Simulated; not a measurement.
# ThGeO4 (I4_1/amd): V_Ge, q = −1

How does the lattice of ThGeO4 (I4_1/amd) respond to V_Ge at charge −1, and which states lie at the filling edge? The model is a cell of 48 host atoms with 1 Ge taken out.

Method: plane-wave PAW DFT, PBEsol; relaxation and single points of a defect supercell at fixed charge in a uniform background.

Most raw output is cut from this account.

### Step 1. Starting point

The cell holds 47 atoms: 8 Th, 7 Ge and 32 O. Cell: a = 9.748 Å, b = 9.748 Å, c = 10.235 Å, α = 58.3°, β = 58.3°, γ = 63.3°. It derives from ThGeO4 (space group I4_1/amd). Nearest the centre at fractional (0.500, 0.500, 0.500): O29 at 1.76 Å, O33 at 1.76 Å, O46 at 1.76 Å, O18 at 1.76 Å, Th2 at 3.27 Å, Th4 at 3.27 Å, O20 at 3.62 Å, O25 at 3.62 Å. The cell carries charge −1.

The host's dielectric constants go in as inputs: (3.93, 3.93, 4.27) for the electrons alone, (14.55, 14.55, 13.71) with the ions, from a response run on this crystal (DFPT, PBEsol) at that run's own cell.

The cell's shortest repeat is 9.7 Å.

The total moment is held at 1 μB.

### Step 2. Geometry, PBEsol

Random displacements of about 0.05 Å break the site symmetry at the start, so that the relaxation can reach a distorted minimum if there is one. Forces are taken at the zone centre alone. The cell holds 1 electron more than the neutral one, with a uniform background that keeps it neutral on the whole. The electron count is odd, so at least one spin is unpaired; this run locks the moment at 1 μB.

qm1_M1.relax/input.yaml

```yaml
crystal:
  lattice:
    - [0.0, 7.23753662, 6.53044721]
    - [7.23753662, 0.0, 6.53044721]
    - [7.23753662, 7.23753662, 0.0]
  atoms:
    - { symbol: Th, position: [0.0, 0.0, 0.5] }
    - { symbol: Th, position: [0.25, 0.25, 0.75] }
    - { symbol: Th, position: [0.5, 0.5, 0.0] }
    - { symbol: Th, position: [0.75, 0.75, 0.25] }
    - { symbol: Th, position: [0.125, 0.625, 0.375] }
    - { symbol: Th, position: [0.375, 0.875, 0.625] }
    - { symbol: Th, position: [0.625, 0.125, 0.875] }
    - { symbol: Th, position: [0.875, 0.375, 0.125] }
    - { symbol: Ge, position: [0.125, 0.625, 0.875] }
    - { symbol: Ge, position: [0.375, 0.875, 0.125] }
    - { symbol: Ge, position: [0.625, 0.125, 0.375] }
    - { symbol: Ge, position: [0.875, 0.375, 0.625] }
    - { symbol: Ge, position: [0.0, 0.0, 0.0] }
    - { symbol: Ge, position: [0.25, 0.25, 0.25] }
    - { symbol: Ge, position: [0.75, 0.75, 0.75] }
    - { symbol: O, position: [0.00179468, 0.81917169, 0.18082831] }
    - { symbol: O, position: [0.25179468, 0.06917169, 0.43082831] }
    - { symbol: O, position: [0.50179468, 0.31917169, 0.68082831] }
    - { symbol: O, position: [0.75179468, 0.56917169, 0.93082831] }
    - { symbol: O, position: [0.12679468, 0.44417169, 0.87320532] }
    - { symbol: O, position: [0.37679468, 0.69417169, 0.12320532] }
    - { symbol: O, position: [0.62679468, 0.94417169, 0.37320532] }
    - { symbol: O, position: [0.87679468, 0.19417169, 0.62320532] }
    - { symbol: O, position: [0.19417169, 0.87679468, 0.30582831] }
    - { symbol: O, position: [0.44417169, 0.12679468, 0.55582831] }
    - { symbol: O, position: [0.69417169, 0.37679468, 0.80582831] }
    - { symbol: O, position: [0.94417169, 0.62679468, 0.05582831] }
    - { symbol: O, position: [0.06917169, 0.25179468, 0.24820532] }
    - { symbol: O, position: [0.31917169, 0.50179468, 0.49820532] }
    - { symbol: O, position: [0.56917169, 0.75179468, 0.74820532] }
    - { symbol: O, position: [0.81917169, 0.00179468, 0.99820532] }
    - { symbol: O, position: [0.24820532, 0.43082831, 0.25179468] }
    - { symbol: O, position: [0.49820532, 0.68082831, 0.50179468] }
    - { symbol: O, position: [0.74820532, 0.93082831, 0.75179468] }
    - { symbol: O, position: [0.99820532, 0.18082831, 0.00179468] }
    - { symbol: O, position: [0.12320532, 0.80582831, 0.69417169] }
    - { symbol: O, position: [0.37320532, 0.05582831, 0.94417169] }
    - { symbol: O, position: [0.62320532, 0.30582831, 0.19417169] }
    - { symbol: O, position: [0.87320532, 0.55582831, 0.44417169] }
    - { symbol: O, position: [0.05582831, 0.37320532, 0.62679468] }
    - { symbol: O, position: [0.30582831, 0.62320532, 0.87679468] }
    - { symbol: O, position: [0.55582831, 0.87320532, 0.12679468] }
    - { symbol: O, position: [0.80582831, 0.12320532, 0.37679468] }
    - { symbol: O, position: [0.18082831, 0.99820532, 0.81917169] }
    - { symbol: O, position: [0.43082831, 0.24820532, 0.06917169] }
    - { symbol: O, position: [0.68082831, 0.49820532, 0.31917169] }
    - { symbol: O, position: [0.93082831, 0.74820532, 0.56917169] }
  host:
    repeats: [1, 1, 1]
    atoms:
      - { symbol: Th, position: [0.0, 0.0, 0.5] }
      - { symbol: Th, position: [0.25, 0.25, 0.75] }
      # ... 46 more atoms of the perfect host
total_charge: -1
basis:
  ecutwfc: 420
  xc_grid: 2
hamiltonian:
  xc: pbesol
kpoints:
  mp_grid: { grid: [1, 1, 1] }
magnetization:
  spin_polarized: true
  initial_magnetization: 1
  spin_locking: { lock_magnetization: hard }
scf:
  occupations: { method: fixed }
  max_iter: 60
output:
  forces: true
  charged_corrections:
    epsilon: [3.93, 3.93, 4.27]
    static_epsilon: [14.55, 14.55, 13.71]
    defect_position: [0.5, 0.5, 0.5]
relax:
  f_tol: 0.02
  max_steps: 80
  random_displacement: { amplitude: 0.05, seed: 1968 }
checkpoint:
  write: "../qm1_M1.relax.run"
  compress: false
  write_wavefunctions: true
  write_every: 100000
```

The run is started by

```sh
$ dft run input.yaml --threads 4 --pin off --max-ram 7536MiB --backend cpu --events-out ev --progress --plain --runs-dir out
```

Elapsed: 2.6 min, on 4 threads of Arm Neoverse V1, shared host; peak memory 1.4 GiB; 10 min of CPU time.

The steps of the relaxation:

```
step  energy less that of the first step (eV)  largest force component (eV/Å)
   1                                   0.0000                          2.2842
   2                                  -1.1576                          1.4074
   3                                  -1.5306                          0.9074
   4                                  -1.5986                          0.7012
   5                                  -1.6495                          0.2234
   6                                  -1.6813                          0.1155
   7                                  -1.6874                          0.0799
   8                                  -1.6888                          0.0270
   9                                  -1.6890                          0.0160
```

The atoms that moved most (Å, from the sites as typed, ahead of the random displacement, the mean shift of all atoms taken out):

```csv
atom,dx,dy,dz,length
O33,0.032,0.024,0.204,0.208
O46,-0.032,0.023,0.201,0.205
O18,0.002,0.075,-0.173,0.189
O29,0.002,-0.083,-0.165,0.185
Th7,-0.002,-0.119,-0.042,0.126
Th5,-0.002,0.101,-0.032,0.106
Th2,0.002,-0.001,0.091,0.091
Th8,0.070,-0.001,0.035,0.079
```

The largest force component ends at 0.0160 eV/Å, within the tolerance of 0.02 eV/Å. The energy fell by 1.69 eV, counted from the randomly displaced start.

Neighbours of the ideal centre at the end:

```csv
atom,distance (Å)
O46,1.927
O33,1.929
O29,1.935
O18,1.939
Th2,3.174
Th4,3.206
O25,3.647
O20,3.648
O42,3.652
O39,3.653
```

### Step 3. Single point

Defect states can disperse in a cell of this size, so the energy is taken again at a 2×2×2 shifted mesh, on the relaxed structure. This run also reports how far each state near the gap is spread, and the spin density at the nuclei.

The sampling is now a 2×2×2 shifted mesh.

qm1_M1.point/input.yaml

```yaml
crystal:
  checkpoint: "../qm1_M1.relax.run"
  host: checkpoint
total_charge: -1
basis:
  ecutwfc: 420
  xc_grid: 2
hamiltonian:
  xc: pbesol
kpoints:
  mp_grid: { grid: [2, 2, 2], shift: [0.5, 0.5, 0.5] }
magnetization:
  spin_polarized: true
  initial_magnetization: 1
  spin_locking: { lock_magnetization: hard }
scf:
  occupations: { method: fermi_dirac, width: 0.01 }
  max_iter: 60
output:
  forces: true
  eigenvalues: true
  charged_corrections:
    epsilon: [3.93, 3.93, 4.27]
    static_epsilon: [14.55, 14.55, 13.71]
    defect_position: [0.5, 0.5, 0.5]
  eigenstates: { localisation: true }
  populations: true
  efg: {}
checkpoint:
  read: "../qm1_M1.relax.run"
  write: "../qm1_M1.point.run"
  compress: false
  write_wavefunctions: false
  write_every: 100000
```

Run time: 2.9 min. Hardware: 4 threads; peak memory 3.6 GiB.

Under PBEsol at a 2×2×2 shifted mesh the largest force component on this structure is 0.33 eV/Å, so it isn't at rest in these settings.

From eigenstates.tsv, first k-point; energies on the run's zero. The participation number counts the atoms that a state is spread over, of 47; bands count from 0.

| spin | band | energy (eV) | occupation | participation | largest share on | share |
| --- | --- | --- | --- | --- | --- | --- |
| down | 187 | 6.992 | 1.00 | 24.2 | O33 | 0.11 |
| down | 188 | 7.044 | 1.00 | 19.0 | O18 | 0.12 |
| down | 189 | 7.098 | 1.00 | 12.0 | O46 | 0.21 |
| down | 190 | 7.121 | 1.00 | 9.5 | O46 | 0.23 |
| down | 191 | 7.184 | 1.00 | 13.3 | O18 | 0.15 |
| down | 192 | 7.274 | 0.91 | 14.0 | O29 | 0.16 |
| down | 193 | 7.364 | 0.00 | 8.0 | O33 | 0.25 |
| down | 194 | 7.640 | 0.00 | 4.9 | O46 | 0.31 |
| down | 195 | 11.545 | 0.00 | 42.8 | Ge14 | 0.04 |
| down | 196 | 12.194 | 0.00 | 26.2 | Th1 | 0.08 |
| down | 197 | 12.282 | 0.00 | 15.8 | Th3 | 0.16 |
| up | 188 | 6.952 | 1.00 | 17.9 | O18 | 0.16 |
| up | 189 | 6.987 | 1.00 | 24.2 | O29 | 0.09 |
| up | 190 | 7.087 | 1.00 | 11.4 | O18 | 0.23 |
| up | 191 | 7.104 | 1.00 | 9.4 | O29 | 0.23 |
| up | 192 | 7.148 | 1.00 | 14.5 | O29 | 0.19 |
| up | 193 | 7.248 | 1.00 | 7.7 | O29 | 0.28 |
| up | 194 | 7.663 | 0.00 | 5.1 | O29 | 0.33 |
| up | 195 | 11.536 | 0.00 | 42.8 | Ge14 | 0.04 |
| up | 196 | 12.186 | 0.00 | 26.3 | Th1 | 0.08 |
| up | 197 | 12.278 | 0.00 | 16.0 | Th3 | 0.16 |
| up | 198 | 12.404 | 0.00 | 18.3 | Th3 | 0.12 |

Valence electrons by atom (Löwdin), nearest atoms first, with the excess over far atoms of the same element, which can also hold differences between inequivalent host sites (the log counts sites from 0):

```
atom  distance from the centre (Å)  electrons  excess
 O46                          1.93      6.334  -0.285
 O33                          1.93      6.333  -0.286
 O29                          1.94      6.364  -0.255
 O18                          1.94      6.367  -0.251
 Th2                          3.17     10.889   0.017
 Th4                          3.21     10.915   0.043
 O25                          3.65      6.603  -0.016
 O20                          3.65      6.602  -0.017
```

The largest moments in the atoms' spheres: O33 0.52, O46 0.52, O29 -0.29, O18 -0.22, O35 0.05, O44 0.05 μB.

### Step 4. One more run at this charge

The first relaxation is repeated from another random start, with a change in its input.

qm1_M1.try0/input.yaml

```yaml
crystal:
  lattice:
    - [0.0, 7.23753662, 6.53044721]
    - [7.23753662, 0.0, 6.53044721]
    - [7.23753662, 7.23753662, 0.0]
  atoms:
    - { symbol: Th, position: [0.0, 0.0, 0.5] }
    - { symbol: Th, position: [0.25, 0.25, 0.75] }
[... 1 atom line left out ...]
    - { symbol: Th, position: [0.75, 0.75, 0.25] }
[... 13 atom lines left out ...]
    - { symbol: O, position: [0.50179468, 0.31917169, 0.68082831] }
[... 1 atom line left out ...]
    - { symbol: O, position: [0.12679468, 0.44417169, 0.87320532] }
[... 4 atom lines left out ...]
    - { symbol: O, position: [0.44417169, 0.12679468, 0.55582831] }
[... 3 atom lines left out ...]
    - { symbol: O, position: [0.31917169, 0.50179468, 0.49820532] }
[... 3 atom lines left out ...]
    - { symbol: O, position: [0.49820532, 0.68082831, 0.50179468] }
[... 2 atom lines left out ...]
    - { symbol: O, position: [0.12320532, 0.80582831, 0.69417169] }
[... 2 atom lines left out ...]
    - { symbol: O, position: [0.87320532, 0.55582831, 0.44417169] }
[... 1 atom line left out ...]
    - { symbol: O, position: [0.30582831, 0.62320532, 0.87679468] }
    - { symbol: O, position: [0.55582831, 0.87320532, 0.12679468] }
[... 3 atom lines left out ...]
    - { symbol: O, position: [0.68082831, 0.49820532, 0.31917169] }
    - { symbol: O, position: [0.93082831, 0.74820532, 0.56917169] }
  host:
    repeats: [1, 1, 1]
    atoms:
      - { symbol: Th, position: [0.0, 0.0, 0.5] }
      - { symbol: Th, position: [0.25, 0.25, 0.75] }
      # ... 46 more atoms of the perfect host
total_charge: -1
basis:
  ecutwfc: 420
  xc_grid: 2
hamiltonian:
  xc: pbesol
kpoints:
  mp_grid: { grid: [1, 1, 1] }
magnetization:
  spin_polarized: true
  initial_magnetization: 1
  spin_locking: { lock_magnetization: hard }
scf:
  occupations: { method: fixed }
  max_iter: 60
output:
  forces: true
  charged_corrections:
    epsilon: [3.93, 3.93, 4.27]
    static_epsilon: [14.55, 14.55, 13.71]
    defect_position: [0.5, 0.5, 0.5]
relax:
  f_tol: 0.02
  max_steps: 40
  random_displacement: { amplitude: 0.15, seed: 2064 }
```

Elapsed: 3.7 min, on 4 threads; peak memory 1.3 GiB; 14 min of CPU time.

The change under test: another random start. Keys that steer the run, such as step limits, occupations and the start, can differ too, as the input shows.

Step by step:

```
step  energy less that of the first step (eV)  largest force component (eV/Å)
   1                                   0.0000                         12.5085
   2                                  -5.4507                          5.3448
   3                                  -7.2978                          0.3799
   4                                  -7.3133                          0.4866
   5                                  -7.3568                          0.2737
   6                                  -7.3642                          0.0716
   7                                  -7.3666                          0.0477
   8                                  -7.3675                          0.0284
   9                                  -7.3679                          0.0259
  10                                  -7.3681                          0.0213
  11                                  -7.3680                          0.0334
  12                                  -7.3681                          0.0090
```

Relaxation step 11 was tried and not accepted.

The atoms that moved most (Å, from the sites as typed, ahead of the random displacement, the mean shift of all atoms taken out):

| atom | dx | dy | dz | length |
| --- | --- | --- | --- | --- |
| O18 | 0.022 | 0.031 | -0.203 | 0.207 |
| O29 | 0.021 | -0.031 | -0.203 | 0.207 |
| O33 | 0.075 | 0.000 | 0.173 | 0.188 |
| O46 | -0.084 | 0.000 | 0.165 | 0.185 |
| Th6 | -0.119 | 0.000 | 0.042 | 0.126 |
| Th8 | 0.101 | 0.000 | 0.032 | 0.105 |
| Th4 | -0.002 | 0.000 | -0.092 | 0.092 |
| Th5 | 0.000 | 0.066 | -0.035 | 0.075 |

With the change (another random start) the relaxation ends 0.000 eV below the first, level with it.

From the caveats of place-levels on the PBEsol run of this state at a 2×2×2 shifted mesh, each cut to its opening words:

- charge −1 (1 μB): it parts from the run at its places by a charge that spreads by about 2.6 Å along one vector (1.4 Å or more is wide), by its potential at epsilon [3.93, 3.93, [...]
- charge −1 (1 μB): its alignment with the host at atomic sites is doubtful: the cell is too small to show whether the defect's potential has decayed: take a larger one
- charge −1 (1 μB): the host's ions (past the first shell or, of a walk that freed a part, those that it held) aren't shown at rest: they stand up to 0.128 Å off their sites, 2.29 [...]

The relaxation ends 157 meV an atom lower than the displaced start, with a largest force component of 0.0090 eV/Å.

### Step 5. Results

| Property | Result |
| --- | --- |
| charge | −1 |
| total moment | 1.00 μB, locked in the input |
| energy over the lowest state of this charge, uncorrected | 0.10 eV |
| energy gained in the first finished relaxation of this state as set up | 1.69 eV, from the randomly displaced start |
| largest displacement from the ideal sites | 0.21 Å |
| atoms nearest to the centre | O 1.93, O 1.93, O 1.94, O 1.94, Th 3.17, Th 3.21 Å |
| correction by place-levels, image charge and alignment (PBEsol) | 0.65 eV |
| states at the filling edge | filled in part |
| largest moment in an atom's sphere | 0.52 μB on O33; 1 other comes within a tenth of that |

In words: With three holes on this vacancy, spin 3/2 (3 μB) is the likely ground state, so this state at a lower moment may be an excited one. place-levels (PBEsol) holds charge −1 at 3 μB (lowest) and 1 μB (0.14 eV over the lowest), and puts (0/−1) at 0.07 eV and (−1/−2) at 0.48 eV above the valence top, with a gap of 3.90 eV. At charge −1 the cell relaxes by 1.69 eV from its start (a figure that depends in part on that start) in its first finished relaxation; after the last one (PBEsol) atoms stand up to 0.21 Å from the ideal sites. Another run of this charge, with another spin or start, lies 0.10 eV lower under PBEsol at a 2×2×2 shifted mesh, a margin that sampling or further relaxation can turn. The energy fell by 1.689 eV from the randomly displaced start; against the sites as typed, O33 ends farthest off, by 0.21 Å, once the mean shift is taken out. Under PBEsol at a 2×2×2 shifted mesh, some levels at the filling edge are filled in part, under a smearing of 0.01 eV. With the change (another random start) the relaxation ends 0.000 eV below the first, level with it. What this leaves open: PBEsol makes the gap too small and tends to spread out bound carriers; spin–orbit coupling, which can matter with heavy atoms, is left out; force components of up to 0.33 eV/Å remain in a run at the final settings.

[Logs are printed without paths, hosts, clocks, repeated set-up lines and the standing remarks that a program may print on its own settings, such as how far it seeks lower states.]

[Hosts, paths, dates, database ids (printed as entryN), source tags and the programs' standing remarks are cut or masked in the printed files.]

[A defect's name tells the site on which it was built; relaxed atoms can leave that site.]

[For some hosts the program warned that the k-mesh of the response run may be too coarse for force constants and the static dielectric constant; such warnings are not shown here.]
